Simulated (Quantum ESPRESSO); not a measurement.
## Collinear magnetic orders of BaFeO3 with Quantum ESPRESSO

Wanted: the moments of BaFeO3 and the energy of each order that was tried.

Program: Quantum ESPRESSO 7.5. Level of theory: PBE with U = 4.5 eV on Fe d (ortho-atomic projectors); plane waves with GBRV 1.5 PBE potentials, no spin-orbit coupling. Results are calculated unless marked as measured.

This is a report of a sequence of runs, with most program output left out.

**1. The starting structure**

The structure is cubic, space group Pm-3m (No. 221). The conventional cell has a = 3.952 Å, b = 3.952 Å, c = 3.952 Å, α = 90.00°, β = 90.00°, γ = 90.00°. Nearest to Ba lie 12 O at 2.79 Å. Nearest to Fe lie 6 O at 1.98 Å. Nearest to O lie 2 Fe at 1.98 Å and 4 Ba at 2.79 Å. Farther neighbours and most contacts between anions are not listed.

Coordinates:

```cif
data_structure
_symmetry_space_group_name_H-M 'Pm-3m'
_symmetry_Int_Tables_number 221
_cell_length_a 3.9516
_cell_length_b 3.9516
_cell_length_c 3.9516
_cell_angle_alpha 90.000
_cell_angle_beta 90.000
_cell_angle_gamma 90.000
_cell_volume 61.70
loop_
_atom_site_label
_atom_site_type_symbol
_atom_site_symmetry_multiplicity
_atom_site_Wyckoff_symbol
_atom_site_fract_x
_atom_site_fract_y
_atom_site_fract_z
_atom_site_occupancy
Ba1 Ba 1 a 0.00000 0.00000 0.00000 1
Fe1 Fe 1 b 0.50000 0.50000 0.50000 1
O1 O 3 c 0.00000 0.50000 0.50000 1
```

The cell comes from Materials Project 2023-11-01, a database of computed structures, and need not be the stable phase.

**2. Start 1: ferro +**

The signs are those of the starting moments on the seeded atoms, the atoms that are given a moment.

pw.in reads:

```
&CONTROL
  calculation = 'scf'
  prefix = 'pwscf'
  outdir = './tmp'
  pseudo_dir = './pseudo'
  disk_io = 'nowf'
/
&SYSTEM
  ibrav = 0
  celldm(1) = 8
  nat = 5
  ntyp = 3
  ecutwfc = 40
  ecutrho = 280
  nbnd = 33
  occupations = 'smearing'
  smearing = 'fd'
  degauss = 0.00367493
  nspin = 2
  starting_magnetization(1) = 0
  starting_magnetization(2) = 0.25
  starting_magnetization(3) = 0
/
&ELECTRONS
  conv_thr = 1d-08
  electron_maxstep = 150
  mixing_beta = 0.3
/
ATOMIC_SPECIES
Ba    137.3270 ba_pbe_v1.uspp.F.UPF
Fe     55.8450 fe_pbe_v1.5.uspp.F.UPF
O      15.9990 o_pbe_v1.2.uspp.F.UPF
CELL_PARAMETERS alat
   0.9334223469669    0.0000000000000    0.0000000000000
   0.0000000000000    0.9334223469669    0.0000000000000
   0.0000000000000    0.0000000000000    0.9334223469669
ATOMIC_POSITIONS crystal
Ba      0.0000000000    0.0000000000    0.0000000000
Fe      0.5000000000    0.5000000000    0.5000000000
O       0.0000000000    0.5000000000    0.5000000000
O       0.5000000000    0.0000000000    0.5000000000
O       0.5000000000    0.5000000000    0.0000000000
K_POINTS automatic
6 6 6 0 0 0
HUBBARD {ortho-atomic}
U Fe-3d 4.5000
```

The run is started by

```bash
> OMP_NUM_THREADS=1 mpirun -n 4 pw.x -nk 4 -in pw.in > pw.out
```

It took 21 s on 4 MPI ranks of Intel Xeon Platinum 8375C at 2.90GHz (Ice Lake), shared host; peak memory 0.63 GiB.

Spin moment in the atom's sphere by atom:

```
atom  spin moment in the atom's sphere (μB)
 Ba1                                   0.01
 Fe2                                   3.62
  O3                                   0.04
  O4                                   0.04
  O5                                   0.04
```

Numbers from this step:

```
smearing term TS       : 0.01093 eV
magnetization          : 4.083 μB
absolute magnetization : 4.379 μB
final state            : ferromagnetic
```

**3. Run 2 (antiferro q=(1/2,1/2,1/2) +−)**

The cell is doubled to 10 atoms to hold this order. The wavevector q is in fractions of the reciprocal vectors of the crystal's primitive cell, as the cells of these inputs are built from it; moments change sign between cells as cos(2π q·R).

pw.in reads:

```
&CONTROL
  calculation = 'scf'
  prefix = 'pwscf'
  outdir = './tmp'
  pseudo_dir = './pseudo'
  disk_io = 'nowf'
/
&SYSTEM
  ibrav = 0
  celldm(1) = 8
  nat = 10
  ntyp = 4
  ecutwfc = 40
  ecutrho = 280
  nbnd = 58
  occupations = 'smearing'
  smearing = 'fd'
  degauss = 0.00367493
  nspin = 2
  starting_magnetization(1) = 0
  starting_magnetization(2) = 0.25
  starting_magnetization(3) = -0.25
  starting_magnetization(4) = 0
/
&ELECTRONS
  conv_thr = 2d-08
  electron_maxstep = 150
  mixing_beta = 0.3
/
ATOMIC_SPECIES
Ba    137.3270 ba_pbe_v1.uspp.F.UPF
Fe1    55.8450 fe_pbe_v1.5.uspp.F.UPF
Fe2    55.8450 fe_pbe_v1.5.uspp.F.UPF
O      15.9990 o_pbe_v1.2.uspp.F.UPF
CELL_PARAMETERS alat
   1.8668446939339    0.0000000000000    0.0000000000000
   0.9334223469669    0.9334223469669    0.0000000000000
   0.9334223469669    0.0000000000000    0.9334223469669
ATOMIC_POSITIONS crystal
Ba      0.0000000000    0.0000000000    0.0000000000
Ba      0.5000000000    0.0000000000    0.0000000000
Fe1     0.7500000000    0.5000000000    0.5000000000
Fe2     0.2500000000    0.5000000000    0.5000000000
O       0.5000000000    0.5000000000    0.5000000000
O       0.0000000000    0.5000000000    0.5000000000
O       0.0000000000    0.0000000000    0.5000000000
O       0.5000000000    0.0000000000    0.5000000000
O       0.0000000000    0.5000000000    0.0000000000
O       0.5000000000    0.5000000000    0.0000000000
K_POINTS automatic
3 6 6 0 0 0
HUBBARD {ortho-atomic}
U Fe1-3d 4.5000
U Fe2-3d 4.5000
```

Wall time 71 s (4 MPI ranks); peak memory 0.9 GiB; 4.7 min of CPU time.

Spin moment in the atom's sphere by atom:

```
atom  spin moment in the atom's sphere (μB)
 Ba1                                   0.00
 Ba2                                   0.00
 Fe3                                   3.60
 Fe4                                  -3.60
  O5                                   0.00
  O6                                   0.00
  O7                                   0.00
  O8                                   0.00
  O9                                   0.00
 O10                                   0.00
```

This step gave:

| Property | Result |
| --- | --- |
| smearing term TS | 0.04074 eV |
| magnetization | 0 μB |
| absolute magnetization | 8.026 μB |
| final state | antiferromagnetic |

**4. Start 3: antiferro q=(0,1/2,1/2) +−**

The cell is doubled to 10 atoms to hold this order.

pw.in reads:

```
&CONTROL
  calculation = 'scf'
  prefix = 'pwscf'
  outdir = './tmp'
  pseudo_dir = './pseudo'
  disk_io = 'nowf'
/
&SYSTEM
  ibrav = 0
  celldm(1) = 8
  nat = 10
  ntyp = 4
  ecutwfc = 40
  ecutrho = 280
  nbnd = 58
  occupations = 'smearing'
  smearing = 'fd'
  degauss = 0.00367493
  nspin = 2
  starting_magnetization(1) = 0
  starting_magnetization(2) = 0.25
  starting_magnetization(3) = -0.25
  starting_magnetization(4) = 0
/
&ELECTRONS
  conv_thr = 2d-08
  electron_maxstep = 150
  mixing_beta = 0.3
/
ATOMIC_SPECIES
Ba    137.3270 ba_pbe_v1.uspp.F.UPF
Fe1    55.8450 fe_pbe_v1.5.uspp.F.UPF
Fe2    55.8450 fe_pbe_v1.5.uspp.F.UPF
O      15.9990 o_pbe_v1.2.uspp.F.UPF
CELL_PARAMETERS alat
   0.9334223469669    0.0000000000000    0.0000000000000
   0.0000000000000    1.8668446939339    0.0000000000000
   0.0000000000000    0.9334223469669    0.9334223469669
ATOMIC_POSITIONS crystal
Ba      0.0000000000    0.0000000000    0.0000000000
Ba      0.0000000000    0.5000000000    0.0000000000
Fe1     0.5000000000    0.0000000000    0.5000000000
Fe2     0.5000000000    0.5000000000    0.5000000000
O       0.0000000000    0.0000000000    0.5000000000
O       0.0000000000    0.5000000000    0.5000000000
O       0.5000000000    0.7500000000    0.5000000000
O       0.5000000000    0.2500000000    0.5000000000
O       0.5000000000    0.2500000000    0.0000000000
O       0.5000000000    0.7500000000    0.0000000000
K_POINTS automatic
6 3 6 0 0 0
HUBBARD {ortho-atomic}
U Fe1-3d 4.5000
U Fe2-3d 4.5000
```

Run time: 1.7 min. Hardware: 4 MPI ranks; peak memory 1 GiB.

Spin moment in the atom's sphere by atom:

```
atom  spin moment in the atom's sphere (μB)
 Ba1                                   0.00
 Ba2                                   0.00
 Fe3                                   3.60
 Fe4                                  -3.60
  O5                                   0.07
  O6                                  -0.07
  O7                                   0.00
  O8                                   0.00
  O9                                   0.00
 O10                                   0.00
```

Numbers from this step:

| Property | Result |
| --- | --- |
| smearing term TS | 0.04282 eV |
| magnetization | 0 μB |
| absolute magnetization | 8.337 μB |
| final state | antiferromagnetic |

**5. Run 4, typed as antiferro q=(0,0,1/2) +−**

The cell is doubled to 10 atoms to hold this order.

pw.in reads:

```
&CONTROL
  calculation = 'scf'
  prefix = 'pwscf'
  outdir = './tmp'
  pseudo_dir = './pseudo'
  disk_io = 'nowf'
/
&SYSTEM
  ibrav = 0
  celldm(1) = 8
  nat = 10
  ntyp = 4
  ecutwfc = 40
  ecutrho = 280
  nbnd = 58
  occupations = 'smearing'
  smearing = 'fd'
  degauss = 0.00367493
  nspin = 2
  starting_magnetization(1) = 0
  starting_magnetization(2) = 0.25
  starting_magnetization(3) = -0.25
  starting_magnetization(4) = 0
/
&ELECTRONS
  conv_thr = 2d-08
  electron_maxstep = 150
  mixing_beta = 0.3
/
ATOMIC_SPECIES
Ba    137.3270 ba_pbe_v1.uspp.F.UPF
Fe1    55.8450 fe_pbe_v1.5.uspp.F.UPF
Fe2    55.8450 fe_pbe_v1.5.uspp.F.UPF
O      15.9990 o_pbe_v1.2.uspp.F.UPF
CELL_PARAMETERS alat
   0.9334223469669    0.0000000000000    0.0000000000000
   0.0000000000000    0.9334223469669    0.0000000000000
   0.0000000000000    0.0000000000000    1.8668446939339
ATOMIC_POSITIONS crystal
Ba      0.0000000000    0.0000000000    0.0000000000
Ba      0.0000000000    0.0000000000    0.5000000000
Fe1     0.5000000000    0.5000000000    0.2500000000
Fe2     0.5000000000    0.5000000000    0.7500000000
O       0.0000000000    0.5000000000    0.2500000000
O       0.0000000000    0.5000000000    0.7500000000
O       0.5000000000    0.0000000000    0.2500000000
O       0.5000000000    0.0000000000    0.7500000000
O       0.5000000000    0.5000000000    0.0000000000
O       0.5000000000    0.5000000000    0.5000000000
K_POINTS automatic
6 6 3 0 0 0
HUBBARD {ortho-atomic}
U Fe1-3d 4.5000
U Fe2-3d 4.5000
```

Elapsed: 61 s, on 4 MPI ranks; peak memory 0.96 GiB; 4.1 min of CPU time.

This step gave:

```yaml
smearing_term_ts: 0.02727 eV
magnetization: 0 μB
absolute_magnetization: 8.542 μB
final_state: antiferromagnetic
largest_moment: 3.597 μB
```

**6. Run 5 (no spin polarisation)**

pw.in reads:

```
&CONTROL
  calculation = 'scf'
  prefix = 'pwscf'
  outdir = './tmp'
  pseudo_dir = './pseudo'
  disk_io = 'nowf'
/
&SYSTEM
  ibrav = 0
  celldm(1) = 8
  nat = 5
  ntyp = 3
  ecutwfc = 40
  ecutrho = 280
  nbnd = 31
  occupations = 'smearing'
  smearing = 'fd'
  degauss = 0.00367493
/
&ELECTRONS
  conv_thr = 1d-08
  electron_maxstep = 150
  mixing_beta = 0.3
/
ATOMIC_SPECIES
Ba    137.3270 ba_pbe_v1.uspp.F.UPF
Fe     55.8450 fe_pbe_v1.5.uspp.F.UPF
O      15.9990 o_pbe_v1.2.uspp.F.UPF
CELL_PARAMETERS alat
   0.9334223469669    0.0000000000000    0.0000000000000
   0.0000000000000    0.9334223469669    0.0000000000000
   0.0000000000000    0.0000000000000    0.9334223469669
ATOMIC_POSITIONS crystal
Ba      0.0000000000    0.0000000000    0.0000000000
Fe      0.5000000000    0.5000000000    0.5000000000
O       0.0000000000    0.5000000000    0.5000000000
O       0.5000000000    0.0000000000    0.5000000000
O       0.5000000000    0.5000000000    0.0000000000
K_POINTS automatic
6 6 6 0 0 0
HUBBARD {ortho-atomic}
U Fe-3d 4.5000
```

Wall time 12 s (4 MPI ranks); peak memory 0.42 GiB; 49 s of CPU time.

This step gave:

| Item | Value |
| --- | --- |
| smearing term TS | 0.07480 eV |
| final state | non-magnetic (no spin polarisation) |

**7. A faulty input**

As a test, an input with a fault in it is run.

pw.in reads:

```
&CONTROL
  calculation = 'scf'
  prefix = 'pwscf'
  outdir = './tmp'
  pseudo_dir = './pseudo'
  disk_io = 'nowf'
/
&SYSTEM
  ibrav = 0
  nat = 5
  ntyp = 4
  ecutwfc = 40
  ecutrho = 280
  nbnd = 33
  occupations = 'smearing'
  smearing = 'fd'
  degauss = 0.00367493
  nspin = 2
  starting_magnetization(1) = 0
  starting_magnetization(2) = 0.25
  starting_magnetization(3) = 0
/
&ELECTRONS
  conv_thr = 1d-08
  electron_maxstep = 60
  mixing_beta = 0.3
/
ATOMIC_SPECIES
Ba    137.3270 ba_pbe_v1.uspp.F.UPF
Fe     55.8450 fe_pbe_v1.5.uspp.F.UPF
O      15.9990 o_pbe_v1.2.uspp.F.UPF
CELL_PARAMETERS angstrom
   3.9515666733    0.0000000000    0.0000000000
   0.0000000000    3.9515666733    0.0000000000
   0.0000000000    0.0000000000    3.9515666733
ATOMIC_POSITIONS crystal
Ba      0.0000000000    0.0000000000    0.0000000000
Fe      0.5000000000    0.5000000000    0.5000000000
O       0.0000000000    0.5000000000    0.5000000000
O       0.5000000000    0.0000000000    0.5000000000
O       0.5000000000    0.5000000000    0.0000000000
K_POINTS automatic
6 6 6 0 0 0
HUBBARD {ortho-atomic}
U Fe-3d 4.5000
```

The job ended after 0.73 s (4 MPI ranks; peak memory 0.05 GiB).

The program refused the input before any cycle.

The program's message: “card_atomic_species (5010): cannot read atomic specie from: CELL_PARAMETERS angstrom”

The fault put into the input: a wrong number of types.

**8. Energies of the orders**

An order is kept where moments of 0.15 μB or more survive with the typed signs; meshes match where a doubled cell samples the same k points as the first cell.

Orders:

```
                       start        final state  typed order kept  energy over the lowest (meV a seeded atom)  largest site moment (μB)  net moment (μB a cell of the first run)  mesh matched  CPU time (s)
                     ferro +      ferromagnetic               yes                                           0                     3.624                                    4.083           yes         84.39
antiferro q=(1/2,1/2,1/2) +-  antiferromagnetic               yes                                       247.8                     3.599                                        0           yes         282.6
  antiferro q=(0,1/2,1/2) +-  antiferromagnetic               yes                                       150.7                     3.599                                        0           yes         401.9
    antiferro q=(0,0,1/2) +-  antiferromagnetic               yes                                       81.09                     3.597                                        0           yes         243.8
        no spin polarisation       non-magnetic                 -                                        2724                         0                                        0           yes         48.76
```

**9. Occupations of the corrected shells in the lowest state**

Occupations of the Hubbard shells:

```
block  type  shell  spin  electrons             occupation numbers
    2    Fe     3d    up      4.803  0.906 0.906 0.997 0.997 0.997
    2    Fe     3d  down     0.9113  0.140 0.140 0.140 0.246 0.246
```

**10. Summary of results**

* lowest state found: ferromagnetic (from ferro +)
* largest site moment: 3.62 μB
* next state with moments: antiferromagnetic, 81.1 meV a seeded atom higher
* state without moments (under the same U): 2724 meV a seeded atom higher

Under a U the spinless run pays the Hubbard penalty of a partly filled shell, so its energy overstates what forming the moments gains. Only these 5 starts were compared; other wavevectors, canted and longer-period orders were not. The smearing term is large for its width, so states at the Fermi level are partly filled: at this level the cell is a metal or has a gap of a few widths at most. In another run degenerate orbitals of a corrected shell are partly filled, so under the U its energy may be too high.

[Logs and program files are shortened in this print: banners, set-up blocks, solver, clock and traceback lines can be left out without a mark of their own.]

[Logs are printed without paths, hosts, clocks, repeated set-up lines and the standing remarks that a program may print on its own settings, such as how far it seeks lower states.]

[Hosts, paths, dates, database ids (printed as entryN), source tags and the programs' standing remarks are cut or masked in the printed files.]

[Where a cell is said to come from a database of computed structures, the database is the Materials Project.]
